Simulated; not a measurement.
# Mg (P6_3/mmc, 2 atoms in the cell): heat capacity C_V against temperature, fitted and tested on a withheld row

System: Mg (P6_3/mmc, 2 atoms in the cell), 2 Mg in the cell. Cell as run: a = 3.179, b = 3.179, c = 5.140 Å, angles 90.0, 90.0, 120.0°, 2 atoms. From the study “Mg (P6_3/mmc, 2 atoms in the cell): from the cell to its phonons”.

Method: DFT PBEsol, scalar-relativistic, plane waves, PAW; PAW set soft_1. Settings shared by all rows: cutoff 420 eV, 18×18×10 k-mesh, 3×3×2 q-mesh, Methfessel-Paxton occupations, smearing width 0.2 eV, PAW set soft 1. These are harmonic frequencies at zero temperature: anharmonic shifts, linewidths and thermal expansion are left out.

Harmonic thermodynamic functions per atom, from the density of states. Interpolated from a 3×3×2 q mesh.

Results; the value marked ? is withheld:

```tsv
temperature (K)	heat capacity C_V (J/mol-atom/K)
0	0.00
50	5.50
100	15.31
200	21.83
300	?
400	24.10
500	24.40
600	24.56
700	24.66
800	24.73
900	24.77
1000	24.80
```

**Question.** Choose a law, fit it, and give the withheld heat capacity C_V (temperature = 300 K).

**Law.** At high temperature the harmonic heat capacity approaches 3R as C_V = 3R (1 − Θ²/20T² + b/T⁴), a parabola in 1/T², with Θ the second-moment Debye temperature. Only rows above 0.85 × 3R are used. In symbols, C_V = c0 + c1 w + c2 w², w = 10⁴/T², with heat capacity C_V in J/mol-atom/K.

**Fit.** Least squares on 8 rows gives c0 = 24.9392, c1 = -13.7368 and c2 = 5.2002.

```tsv
temperature (K)	w	computed	fit	computed − fit
200	0.25	21.83	21.830	0.000
400	0.0625	24.10	24.101	-0.001
500	0.04	24.40	24.398	0.002
600	0.027778	24.56	24.562	-0.002
700	0.020408	24.66	24.661	-0.001
800	0.015625	24.73	24.726	0.004
900	0.012346	24.77	24.770	0.000
1000	0.01	24.80	24.802	-0.002
```

The intercept, 24.94, stands against 3R = 24.94 J/(mol K). From the linear term, Θ = √(−20 × 10⁴ c1 / c0) = 332 K.

**Prediction.** At temperature = 300 K, w = 0.11111, so the law predicts 23.477 J/mol-atom/K. The computed value is 23.48 J/mol-atom/K, within one unit of its last digit of the prediction. The row lies between fitted rows, so this is an interpolation. The miss is of the size of the rounding of the printed values.

Run time: 64 s on 8 threads of Arm Neoverse V1, shared host (DFPT phonons, PBEsol, Mg, 2 atoms, k-mesh 18×18×10, cutoff 420 eV, q-mesh 3×3×2).

[Logs are printed without paths, hosts, clocks, repeated set-up lines and the standing remarks that a program may print on its own settings, such as how far it seeks lower states.]

[Hosts, paths, dates, database ids (printed as entryN), source tags and the programs' standing remarks are cut or masked in the printed files.]
